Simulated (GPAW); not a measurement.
# Energy-loss spectra of CdI2 at finite momentum

What would EELS show for CdI2 at finite q? The cell comes from an older database entry, whose edges can differ from later determinations, mostly by under a per cent.

Calculated with GPAW 26.7.0; DFT, LDA, plane-wave PAW (GPAW data sets), scalar-relativistic, RPA, finite momentum transfer.

This is a report of a sequence of runs, with most program output left out.

## 1. Set-up

It takes space group P-3m1 (No. 164, trigonal). Conventional cell: a = 4.244 Å, b = 4.244 Å, c = 6.859 Å, α = 90.00°, β = 90.00°, γ = 120.00°. I has 3 Cd at 2.99 Å nearest. Cd has 6 I at 2.99 Å nearest. Farther neighbours and most contacts between anions are not listed.

## 2. Ground state

The self-consistent density comes first; it also tells whether there is a gap, which decides the occupations and the need for a Drude term.

This step: DFT, LDA, plane-wave PAW (GPAW data sets), scalar-relativistic, ground state (GPAW 26.7.0).

Contents of gs.py:

```python
from ase import Atoms
from ase.dft.bandgap import bandgap
from gpaw import GPAW, PW, FermiDirac

atoms = Atoms(['I', 'I', 'Cd'],
              cell=[[4.244000000022, 0.000000000000, 0.000000000000],
                    [-2.122000000011, 3.675411813681, 0.000000000000],
                    [0.000000000000, 0.000000000000, 6.859000000000]],
              scaled_positions=[[0.666666666667, 0.333333333333, 0.750800000000],
                                [0.333333333333, 0.666666666667, 0.249200000000],
                                [0.000000000000, 0.000000000000, 0.000000000000]],
              pbc=[True, True, True])
atoms.calc = GPAW(mode=PW(400), xc='LDA', kpts={'size': (6, 6, 4), 'gamma': True},
                  occupations=FermiDirac(0.05), maxiter=150, txt='gs.txt')
print('energy (eV)', atoms.get_potential_energy())
print('Fermi level (eV)', atoms.calc.get_fermi_level())
print('valence electrons', atoms.calc.get_number_of_electrons())
print('gap (eV)', bandgap(atoms.calc, output=None)[0])
print('direct gap (eV)', bandgap(atoms.calc, direct=True, output=None)[0])
atoms.calc.write('gs.gpw')
```

Command:

```sh
OMP_NUM_THREADS=1 python gs.py
```

Run time: 7.5 s. Hardware: 1 thread of Arm Neoverse V2, shared host; peak memory 0.15 GiB.

Numbers from this step:

```
energy                 : -7.199 eV
Fermi energy           : 3.812 eV
gap on the k-mesh      : 2.214 eV
direct gap on the mesh : 2.363 eV
electrons              : 26
```

There is a gap, 2.21 eV on this mesh (points off the mesh can give less).

## 3. Bands for the response

The response needs many more empty bands than the density does.

This step: DFT, LDA, plane-wave PAW (GPAW data sets), scalar-relativistic, bands at fixed density (GPAW 26.7.0).

Contents of nscf.py:

```python
from ase.dft.bandgap import bandgap
from gpaw import GPAW, FermiDirac

calc = GPAW('gs.gpw').fixed_density(kpts={'size': (12, 12, 6), 'gamma': True}, nbands=69, convergence={'bands': 63},
                                    occupations=FermiDirac(0.001), txt='nscf.txt')
print('gap (eV)', bandgap(calc, output=None)[0])
print('direct gap (eV)', bandgap(calc, direct=True, output=None)[0])
print('top band over the Fermi level (eV)', min(calc.get_eigenvalues(kpt=k)[62] for k in range(len(calc.get_ibz_k_points()))) - calc.get_fermi_level())
calc.write('full.gpw', mode='all')
```

Command:

```sh
OMP_NUM_THREADS=1 python nscf.py
```

Run time: 4.7 min. Hardware: 1 thread; peak memory 0.41 GiB.

Numbers from this step:

```
gap on the k-mesh : 2.187 eV
```

## 4. Loss at finite momentum

The inverse dielectric function at finite momentum is what electrons and inelastic X-rays measure.

This step: DFT, LDA, plane-wave PAW (GPAW data sets), scalar-relativistic, RPA, finite momentum transfer (GPAW 26.7.0).

Contents of eels.py:

```python
import numpy as np
from gpaw.response.df import DielectricFunction

df = DielectricFunction('full.gpw', frequencies={'type': 'nonlinear', 'domega0': 0.03, 'omega2': 8},
                        ecut=80,
                        eta=0.1,
                        nbands=63,
                        txt='df.txt')
for i, q_c in enumerate([[0.0000000000, 0.0833333333, 0.0000000000], [0.0000000000, 0.1666666667, 0.0000000000], [0.0000000000, 0.3333333333, 0.0000000000], [0.0000000000, 0.5000000000, 0.0000000000], [0.0000000000, 0.7500000000, 0.0000000000], [0.0000000000, 1.0000000000, 0.0000000000]]):
    df.get_eels_spectrum(xc='RPA', q_c=np.array(q_c), filename=f'eels_{i}.csv')
```

Command:

```sh
OMP_NUM_THREADS=1 python eels.py
```

The job ended after 4.4 min (1 thread; peak memory 0.84 GiB).

Numbers from this step:

| Property | Result |
| --- | --- |
| centre of weight of the strongest loss peak in the window | 16.42 eV |

The momentum lies along (0.00, 1.00, 0.00); shown as far as the bands summed reach, 29 eV. The loss function −Im 1/ε(q,E) by energy loss; read off at these points:

| energy loss (eV) | q = 0.14 Å⁻¹ | q = 0.28 Å⁻¹ | q = 0.57 Å⁻¹ | q = 0.85 Å⁻¹ | q = 1.28 Å⁻¹ |
| --- | --- | --- | --- | --- | --- |
| 0.0 | 0 | 0 | 0 | 0 | 0 |
| 2.0 | 0.00351 | 0.00336 | 0.00326 | 0.00283 | 0.00176 |
| 4.0 | 0.0823 | 0.0762 | 0.0875 | 0.0757 | 0.0332 |
| 6.0 | 0.171 | 0.163 | 0.106 | 0.108 | 0.0652 |
| 8.0 | 0.272 | 0.284 | 0.316 | 0.244 | 0.177 |
| 10.0 | 0.493 | 0.433 | 0.366 | 0.336 | 0.278 |
| 12.0 | 0.858 | 0.809 | 0.635 | 0.493 | 0.281 |
| 14.0 | 1.07 | 1.01 | 0.757 | 0.535 | 0.357 |
| 15.1 | 1.49 | 1.42 | 1.02 | 0.633 | 0.433 |
| 15.7 | 1.57 | 1.43 | 1.02 | 0.705 | 0.400 |
| 16.0 | 1.43 | 1.36 | 1.05 | 0.711 | 0.379 |
| 17.1 | 1.25 | 1.27 | 1.25 | 0.961 | 0.472 |
| 18.0 | 1.20 | 1.24 | 1.17 | 0.969 | 0.517 |
| 20.0 | 1.01 | 1.01 | 1.09 | 1.14 | 0.717 |
| 20.4 | 0.961 | 0.973 | 1.08 | 1.20 | 0.724 |
| 22.0 | 0.786 | 0.827 | 0.949 | 1.03 | 0.870 |
| 24.0 | 0.717 | 0.789 | 0.881 | 0.939 | 0.952 |
| 26.0 | 0.642 | 0.621 | 0.580 | 0.634 | 0.790 |
| 28.0 | 0.460 | 0.426 | 0.416 | 0.453 | 0.617 |

The loss function −Im 1/ε(q,E) (q = 0.14 Å⁻¹) has its highest peak at 15.7 eV.

## 5. Loss with ALDA

ALDA on top of RPA lets exchange and correlation respond too.

This step: DFT, LDA, plane-wave PAW (GPAW data sets), scalar-relativistic, linear-response TDDFT with the ALDA kernel, finite momentum transfer (GPAW 26.7.0).

Contents of eels.py:

```python
import numpy as np
from gpaw.response.df import DielectricFunction

df = DielectricFunction('full.gpw', frequencies={'type': 'nonlinear', 'domega0': 0.03, 'omega2': 8},
                        ecut=80,
                        eta=0.1,
                        nbands=63,
                        txt='df.txt')
for i, q_c in enumerate([[0.0000000000, 0.2500000000, 0.0000000000], [0.0000000000, 0.5000000000, 0.0000000000]]):
    df.get_eels_spectrum(xc='ALDA', q_c=np.array(q_c), filename=f'eels_{i}.csv')
```

Command:

```sh
OMP_NUM_THREADS=1 python eels.py
```

Run time: 1.7 min. Hardware: 1 thread; peak memory 1.9 GiB.

Numbers from this step:

- centre of weight of the strongest loss peak in the window: 17.85 eV

The momentum lies along (0.00, 1.00, 0.00); shown as far as the bands summed reach, 29 eV. Table of loss function −Im 1/ε(q,E) by energy loss; read off at these points:

| energy loss (eV) | q = 0.43 Å⁻¹ | q = 0.85 Å⁻¹ |
| --- | --- | --- |
| 0.0 | 0 | 0 |
| 1.0 | 0.00125 | 0.00110 |
| 2.0 | 0.00336 | 0.00315 |
| 3.0 | 0.0313 | 0.0370 |
| 4.0 | 0.0804 | 0.0852 |
| 5.0 | 0.108 | 0.0631 |
| 6.0 | 0.125 | 0.116 |
| 7.0 | 0.167 | 0.161 |
| 8.0 | 0.320 | 0.278 |
| 9.0 | 0.403 | 0.280 |
| 10.0 | 0.396 | 0.381 |
| 11.0 | 0.527 | 0.483 |
| 12.0 | 0.732 | 0.538 |
| 13.0 | 0.872 | 0.551 |
| 14.0 | 0.898 | 0.610 |
| 15.0 | 1.30 | 0.682 |
| 16.0 | 1.32 | 0.827 |
| 17.0 | 1.41 | 1.08 |
| 17.2 | 1.42 | 1.07 |
| 18.0 | 1.30 | 1.07 |
| 19.0 | 1.21 | 1.09 |
| 20.0 | 1.13 | 1.26 |
| 20.3 | 1.08 | 1.27 |
| 21.0 | 1.01 | 1.13 |
| 22.0 | 0.951 | 1.10 |
| 23.0 | 0.839 | 1.06 |
| 24.0 | 0.842 | 0.892 |
| 25.0 | 0.653 | 0.744 |
| 26.0 | 0.547 | 0.578 |
| 27.0 | 0.476 | 0.485 |
| 28.0 | 0.390 | 0.419 |

The loss function −Im 1/ε(q,E) (q = 0.43 Å⁻¹) has its highest peak at 17.2 eV.

## 6. Summary of results

```yaml
centre_of_weight_of_the_strongest_loss_peak_in_the_window: 16.4 eV
centre_of_weight_of_the_strongest_loss_peak_in_the_window: 17.9 eV
```

At q = 0.14 Å⁻¹ the loss function has distinct maxima near 15.7 eV and 19.4 eV. Heights and fine structure depend on the k-mesh and the broadening typed. Spin-orbit coupling is left out although heavy atoms are present. The window ends at 29 eV, and stronger loss can lie above it. Excitons are missing, and the LDA gap sets the onset of loss too low as a rule.

[Machine, clock and banner lines and Python warnings are left out of the logs.]

[Logs are printed without paths, hosts, clocks, repeated set-up lines and the standing remarks that a program may print on its own settings, such as how far it seeks lower states.]

[Hosts, paths, dates, database ids (printed as entryN), source tags and the programs' standing remarks are cut or masked in the printed files.]
